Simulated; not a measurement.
# Bands by layer and vacuum level of bilayer CuTe, part 2 of 2

Wanted: the bands by layer, the work function or ionisation potential, and valence spectra of bilayer CuTe.

DFT, PBEsol, plane-wave PAW, default files, scalar-relativistic (the session's first sound run).

So far, work function, upper face (eV): step 3 (relaxation) 4.59.

## Step 4: Bands by layer (continued)

Sums over each group's atoms; left-over states aren't shared out by site. Site centres, by row:

| group | element | shell | occupied states | centre of occupied part (eV) | centre up to the window's top (eV) |
| --- | --- | --- | --- | --- | --- |
| layer 1 | Te | 5s | 1.891 | -10.51 | -9.932 |
| layer 1 | Te | 5p | 4.338 | -3.221 | -1.873 |
| layer 2 | Cu | 4s | 0.7588 | -6.509 | -1.182 |
| layer 2 | Cu | 3d | 9.785 | -2.918 | -2.835 |
| layer 3 | Cu | 4s | 0.7577 | -6.502 | -1.21 |
| layer 3 | Cu | 3d | 9.788 | -2.897 | -2.813 |
| middle | Te | 5s | 3.789 | -10.53 | -9.972 |
| middle | Te | 5p | 8.632 | -3.47 | -2.098 |
| other layers | Cu | 4s | 1.516 | -6.506 | -1.196 |
| other layers | Cu | 3d | 19.57 | -2.907 | -2.824 |
| other layers | Te | 5s | 1.891 | -10.51 | -9.932 |
| other layers | Te | 5p | 4.338 | -3.221 | -1.873 |

The spectra weight each projected shell by its atomic cross section (Dirac–Hartree–Slater) and angular factor, for linear light with the analyser at 0° from the polarisation. Broadening, on top of any smearing of the DOS itself: a Gaussian of 0.3 eV and a Lorentzian of 0.05 eV plus 0.05 times the binding energy (full widths), Fermi edge at 300 K. Each atom is damped by exp[−depth/(λ cos θ)], θ = 0° from the normal, λ from the universal curve. Curves are cut 10 eV under the photon energy, above any shell that the free atom's threshold puts out of reach, or at the lower edge of the window: 11.2 eV at 21.2 eV, 15.2 eV at 40.8 eV, 15.2 eV at 60 eV, 15.2 eV at 1486.7 eV and 15.2 eV at 5950 eV. A star in tables and legends marks shells that hold the states left over by the projection (1.4 % of the filled ones), a stand-in for orbitals that the files don't project on. Dipole terms alone, which is rough above 3 keV; no background, satellites or final-state effects.

Share of each shell in the spectrum's area (%), by photon energy:

| shell | 21.2 eV | 40.8 eV | 60 eV | 1486.7 eV | 5950 eV |
| --- | --- | --- | --- | --- | --- |
| Te 5s | 0.2 | 2.3 | 2.6 | 16.9 | 45.0 |
| Te 5p | 73.3 | 12.9 | 2.2 | 26.2 | 43.4 |
| Cu 4s | 0.2 | 0.6 | 0.5 | 2.3 | 4.5 |
| Cu 3d | 26.1 | 84.1 | 94.7 | 54.5 | 7.0 |

Regions along c: top from 15.0 to 22.0 Å, middle from 10.8 to 15.0 Å.

States with weight above 0.08 nearest the zero at X of the zone, within the window kept, -6.6 to 4.6 eV (levels that the program groups as degenerate share a row):

| E (eV) | weight, total | weight, top | weight, middle |
| --- | --- | --- | --- |
| -2.55 | 2.00 | 0.97 | 0.06 |
| -2.52 | 2.00 | 0.97 | 0.05 |
| -2.31 | 2.00 | 0.95 | 0.10 |
| -2.24 | 2.00 | 0.96 | 0.07 |
| -1.20 | 2.00 | 0.82 | 0.36 |
| -0.67 | 2.00 | 0.80 | 0.39 |
| 0.42 | 2.00 | 0.37 | 1.26 |
| 0.57 | 2.00 | 0.99 | 0.01 |
| 2.13 | 2.00 | 0.75 | 0.49 |
| 3.14 | 2.00 | 0.71 | 0.58 |

States with weight above 0.08 nearest the zero at Y of the zone, within the window kept, -6.6 to 4.6 eV (levels that the program groups as degenerate share a row):

| E (eV) | weight, total | weight, top | weight, middle |
| --- | --- | --- | --- |
| -3.10 | 2.00 | 0.99 | 0.01 |
| -2.75 | 2.00 | 0.98 | 0.05 |
| -2.66 | 2.00 | 0.95 | 0.09 |
| -2.38 | 2.00 | 1.00 | 0.00 |
| -2.37 | 2.00 | 0.98 | 0.03 |
| -2.11 | 2.00 | 0.93 | 0.14 |
| -1.69 | 2.00 | 0.81 | 0.39 |
| 2.37 | 2.00 | 0.75 | 0.51 |
| 2.83 | 2.00 | 0.17 | 1.65 |
| 2.98 | 2.00 | 0.99 | 0.02 |

States with weight above 0.08 nearest the zero at S of the zone, within the window kept, -6.6 to 4.6 eV (levels that the program groups as degenerate share a row):

| E (eV) | weight, total | weight, top | weight, middle |
| --- | --- | --- | --- |
| -2.89 | 2.00 | 0.98 | 0.05 |
| -2.87 | 2.00 | 0.98 | 0.04 |
| -2.16 | 2.00 | 0.96 | 0.09 |
| -2.08 | 2.00 | 0.95 | 0.10 |
| -1.98 | 2.00 | 0.79 | 0.42 |
| -1.66 | 2.00 | 0.88 | 0.24 |
| -1.62 | 2.00 | 0.92 | 0.16 |
| -1.39 | 2.00 | 0.84 | 0.31 |
| 2.53 | 2.00 | 0.66 | 0.68 |
| 2.70 | 2.00 | 0.74 | 0.53 |

The largest force component on a free atom is 0.119 eV/Å. The relaxation held a dispersion term that this run leaves out, so the two needn't agree; the term doesn't enter the levels. At the Fermi level the DOS is 2.29 states/eV a cell, and on the broadened curves Te 5p holds 69 % of the total there.

## Step 5: With spin–orbit coupling

This step: DFT, PBEsol, plane-wave PAW, default files, with spin-orbit coupling.

Spin–orbit coupling splits and shifts levels of heavy atoms, so the bands are solved again with spinors.

input.yaml reads:

```yaml
crystal:
  lattice:
    - [3.155, 0.0, 0.0]
    - [0.0, 4.092, 0.0]
    - [0.0, 0.0, 25.8332744]
  atoms:
    - { symbol: Te, position: [0.5, 0.5, 0.6965598822] }
    - { symbol: Cu, position: [0.5, 0.0, 0.634798747] }
    - { symbol: Cu, position: [0.0, 0.5, 0.6125611431] }
    - { symbol: Te, position: [0.0, 0.0, 0.5511778202] }
    - { symbol: Te, position: [0.5, 0.5, 0.4488221798] }
    - { symbol: Cu, position: [0.5, 0.0, 0.3874388569] }
    - { symbol: Cu, position: [0.0, 0.5, 0.365201253] }
    - { symbol: Te, position: [0.0, 0.0, 0.3034401178] }
kpoints:
  mp_grid: { grid: [8, 6, 1] }
  band_path:
    path:
      - [0.5, 0.0, 0.0]
      - [0.0, 0.0, 0.0]
      - [0.0, 0.5, 0.0]
      - [0.5, 0.5, 0.0]
      - [0.5, 0.0, 0.0]
    npoints: 15
scf:
  occupations: { method: fermi_dirac, width: 0.02 }
  n_extra_bands: 22
hamiltonian:
  xc: pbesol
  pseudopotentials: { kind: paw_fr }
output:
  forces: true
  write_potential: true
  volumetric_format: []
  fatbands: true
magnetization:
  noncollinear: true
  spin_orbit: true
```

Launch:

```
$ dft run input.yaml --threads 8 --pin off --max-ram 20480MiB --backend cpu --events-out ev --progress --plain --runs-dir out
```

The job ended after 8.6 min (8 threads of Arm Neoverse N1, shared host; peak memory 6.8 GiB; 68 min of CPU time).

Numbers from this step:

```yaml
free_energy: -53973.4759 eV
energy_at_zero_smearing: -53973.4745 eV
smearing_term_ts: 0.002789 eV
fermi_energy: 3.774 eV
work_function_upper_face: 4.559 eV
work_function_lower_face: 4.559 eV
```

The electronic bands at the labelled points (eV, zero at the Fermi level; # counts the bands kept):

| point | #43 | #44 | #45 | #46 | #47 | #48 | #49 | #50 |
| --- | --- | --- | --- | --- | --- | --- | --- | --- |
| X | -0.70 | -0.70 | 0.41 | 0.41 | 0.41 | 0.41 | 0.56 | 0.56 |
| 0.47 of the way | -0.78 | -0.78 | -0.64 | -0.64 | -0.29 | -0.29 | 0.20 | 0.20 |
| Γ | 0.29 | 0.29 | 1.56 | 1.56 | 1.95 | 1.95 | 2.03 | 2.03 |
| 0.53 of the way | -1.04 | -1.04 | 2.05 | 2.05 | 2.27 | 2.27 | 2.55 | 2.55 |
| Y | -1.70 | -1.70 | 2.30 | 2.30 | 2.30 | 2.30 | 2.76 | 2.76 |
| 0.47 of the way | -1.42 | -1.42 | -0.62 | -0.62 | -0.61 | -0.61 | -0.48 | -0.48 |
| S | -1.71 | -1.71 | -1.57 | -1.57 | -1.57 | -1.57 | -1.38 | -1.38 |
| 0.47 of the way | -1.27 | -1.27 | -1.00 | -1.00 | -0.97 | -0.97 | -0.76 | -0.76 |
| X | -0.70 | -0.70 | 0.41 | 0.41 | 0.41 | 0.41 | 0.56 | 0.56 |

The two runs compared:

| quantity | this run | base run | difference |
| --- | --- | --- | --- |
| work function, upper face (eV) | 4.5592 | 4.5919 | -0.0327 |
| work function, lower face (eV) | 4.5592 | 4.5919 | -0.0327 |

One result that differs is the work function, upper face, 4.56 eV against 4.59 eV.

## Step 6: Z+1 stand-in on atom 1

This step: DFT, PBEsol, plane-wave PAW, default files, scalar-relativistic.

System of this step: Cu16Te15I. The cell holds 32 atoms: 1 I, 15 Te and 16 Cu. Its edges and angles: a = 6.310 Å, b = 8.184 Å, c = 25.833 Å, α = 90.0°, β = 90.0°, γ = 90.0°. It derives from CuTe. Regions: L1, 4 atoms (1 I and 3 Te); L2, 4 atoms (4 Cu); L3, 4 atoms (4 Cu); mid, 8 atoms (8 Te); rest, 12 atoms (8 Cu and 4 Te). Vacuum lies along c.

An atom with a screened core hole acts much like the next element, so total energies with that element on different sites give core-level shifts. The cell is repeated 2×2×1 to part the stand-in from its images.

input.yaml reads:

```yaml
crystal:
  lattice:
    - [6.31, 0.0, 0.0]
    - [0.0, 8.184, 0.0]
    - [0.0, 0.0, 25.8332744]
  atoms:
    - { symbol: I, position: [0.25, 0.25, 0.6965598822] }
    - { symbol: Te, position: [0.25, 0.75, 0.6965598822] }
    - { symbol: Te, position: [0.75, 0.25, 0.6965598822] }
    - { symbol: Te, position: [0.75, 0.75, 0.6965598822] }
    - { symbol: Cu, position: [0.25, 0.0, 0.634798747] }
    - { symbol: Cu, position: [0.25, 0.5, 0.634798747] }
    - { symbol: Cu, position: [0.75, 0.0, 0.634798747] }
    - { symbol: Cu, position: [0.75, 0.5, 0.634798747] }
[... 20 atom lines left out ...]
    - { symbol: Te, position: [0.0, 0.0, 0.3034401178] }
    - { symbol: Te, position: [0.0, 0.5, 0.3034401178] }
    - { symbol: Te, position: [0.5, 0.0, 0.3034401178] }
    - { symbol: Te, position: [0.5, 0.5, 0.3034401178] }
kpoints:
  mp_grid: { grid: [4, 4, 1] }
scf:
  occupations: { method: fermi_dirac, width: 0.02 }
  n_extra_bands: 10
hamiltonian:
  xc: pbesol
  pseudopotentials: { kind: paw }
output:
  forces: true
  write_potential: true
  volumetric_format: []
efield:
  axis: 3
  dipole_correction: true
```

The job ended after 3.2 min (8 threads; peak memory 12 GiB).

Numbers from this step:

| Property | Result |
| --- | --- |
| free energy | -216375.9220 eV |
| energy at zero smearing | -216375.9149 eV |
| smearing term TS | 0.01433 eV |
| Fermi energy | 3.835 eV |
| symmetry operations | 4 |

## Step 7: Z+1 stand-in on atom 13

System of this step: Cu16Te15I. The cell holds 32 atoms: 15 Te, 16 Cu and 1 I. Cell: a = 6.310 Å, b = 8.184 Å, c = 25.833 Å, α = 90.0°, β = 90.0°, γ = 90.0°. It derives from CuTe. Regions: L1, 4 atoms (4 Te); L2, 4 atoms (4 Cu); L3, 4 atoms (4 Cu); mid, 8 atoms (1 I and 7 Te); rest, 12 atoms (8 Cu and 4 Te). Vacuum lies along c.

The same swap on atom 13.

input.yaml, as its differences from that of step 6:

```diff
@@ -6,3 +6,3 @@
   atoms:
-    - { symbol: I, position: [0.25, 0.25, 0.6965598822] }
+    - { symbol: Te, position: [0.25, 0.25, 0.6965598822] }
     - { symbol: Te, position: [0.25, 0.75, 0.6965598822] }
@@ -18,3 +18,3 @@
     - { symbol: Cu, position: [0.5, 0.75, 0.6125611431] }
-    - { symbol: Te, position: [0.0, 0.0, 0.5511778202] }
+    - { symbol: I, position: [0.0, 0.0, 0.5511778202] }
     - { symbol: Te, position: [0.0, 0.5, 0.5511778202] }
```

Wall time 3.5 min (8 threads); peak memory 12 GiB.

This step gave:

- free energy: -216375.9179 eV
- energy at zero smearing: -216375.9076 eV
- smearing term TS: 0.02058 eV
- Fermi energy: 3.827 eV

## Step 8: Z+1 stand-in on atom 29

System of this step: Cu16Te15I. The cell holds 32 atoms: 15 Te, 16 Cu and 1 I. Its edges and angles: a = 6.310 Å, b = 8.184 Å, c = 25.833 Å, α = 90.0°, β = 90.0°, γ = 90.0°. It derives from CuTe. Regions: L1, 4 atoms (4 Te); L2, 4 atoms (4 Cu); L3, 4 atoms (4 Cu); mid, 8 atoms (8 Te); rest, 12 atoms (8 Cu, 1 I and 3 Te). Vacuum lies along c.

The same swap on atom 29.

input.yaml, as its differences from that of step 7:

```diff
@@ -18,3 +18,3 @@
     - { symbol: Cu, position: [0.5, 0.75, 0.6125611431] }
-    - { symbol: I, position: [0.0, 0.0, 0.5511778202] }
+    - { symbol: Te, position: [0.0, 0.0, 0.5511778202] }
     - { symbol: Te, position: [0.0, 0.5, 0.5511778202] }
@@ -34,3 +34,3 @@
     - { symbol: Cu, position: [0.5, 0.75, 0.365201253] }
-    - { symbol: Te, position: [0.0, 0.0, 0.3034401178] }
+    - { symbol: I, position: [0.0, 0.0, 0.3034401178] }
     - { symbol: Te, position: [0.0, 0.5, 0.3034401178] }
```

It took 3.2 min on 8 threads; peak memory 12 GiB.

This step gave:

- free energy: -216375.9220 eV
- energy at zero smearing: -216375.9149 eV
- smearing term TS: 0.01434 eV
- Fermi energy: 3.835 eV

## Step 9: Shifts from the Z+1 runs

An atom with a screened core hole acts like the next element, so the difference of two such total energies is the shift between the two sites; positive is more bound. Shifts count from the last listed atom of each element.

| atom | region | replaced by | shell meant | free energy (eV) | shift (eV) |
| --- | --- | --- | --- | --- | --- |
| Te1 | layer 1 | I | 3d | -216375.922 | -0.00 |
| Te13 | middle | I | 3d | -216375.918 | +0.00 |
| Te29 | other layers | I | 3d | -216375.922 | +0.00 |

The stand-in's nearest image is 6.3 Å away. The method gives no absolute levels and the same shift for every shell of an atom. Sites with equal energies can be equivalent by symmetry.

## Step 10: Outcome

```yaml
work_function: 4.59 eV
cu_3d_centre_of_the_filled_part_above_minus_10_ev_from_the_plotted_curve_layer_3: -2.84 eV
```

The Fermi level of bilayer CuTe lies 4.59 eV below the vacuum. At 21.2 eV the valence spectrum has its highest listed peaks within 10.8 eV at 1.1 eV (Te 5p), 3.1 eV (Te 5p) and 5.3 eV (Te 5p). At 1486.7 eV the valence spectrum has its highest listed peak within 13 eV at 3.1 eV (Cu 3d). The shell named is the one with most of the intensity, cross sections included, not always the one with most states there. In the main run, from 1486.7 eV towards hard X-rays the Te 5s share grows by 28 points, as its cross section falls more slowly with photon energy than those of the shells it gains on. With spin-orbit coupling on, the work function moves from 4.59 to 4.56 eV. The in-plane lattice is the parent's, not this functional's own. Small or evenly spaced maxima in the DOS and spectra can be ripples of the k-mesh.

[Logs are printed without paths, hosts, clocks, repeated set-up lines and the standing remarks that a program may print on its own settings, such as how far it seeks lower states.]

[Hosts, paths, dates, database ids (printed as entryN), source tags and the programs' standing remarks are cut or masked in the printed files.]

[Maps of the electrostatic potential energy from the program leave out the sawtooth potential of an applied field or a dipole correction, so their vacuum need not be flat; work functions include it.]
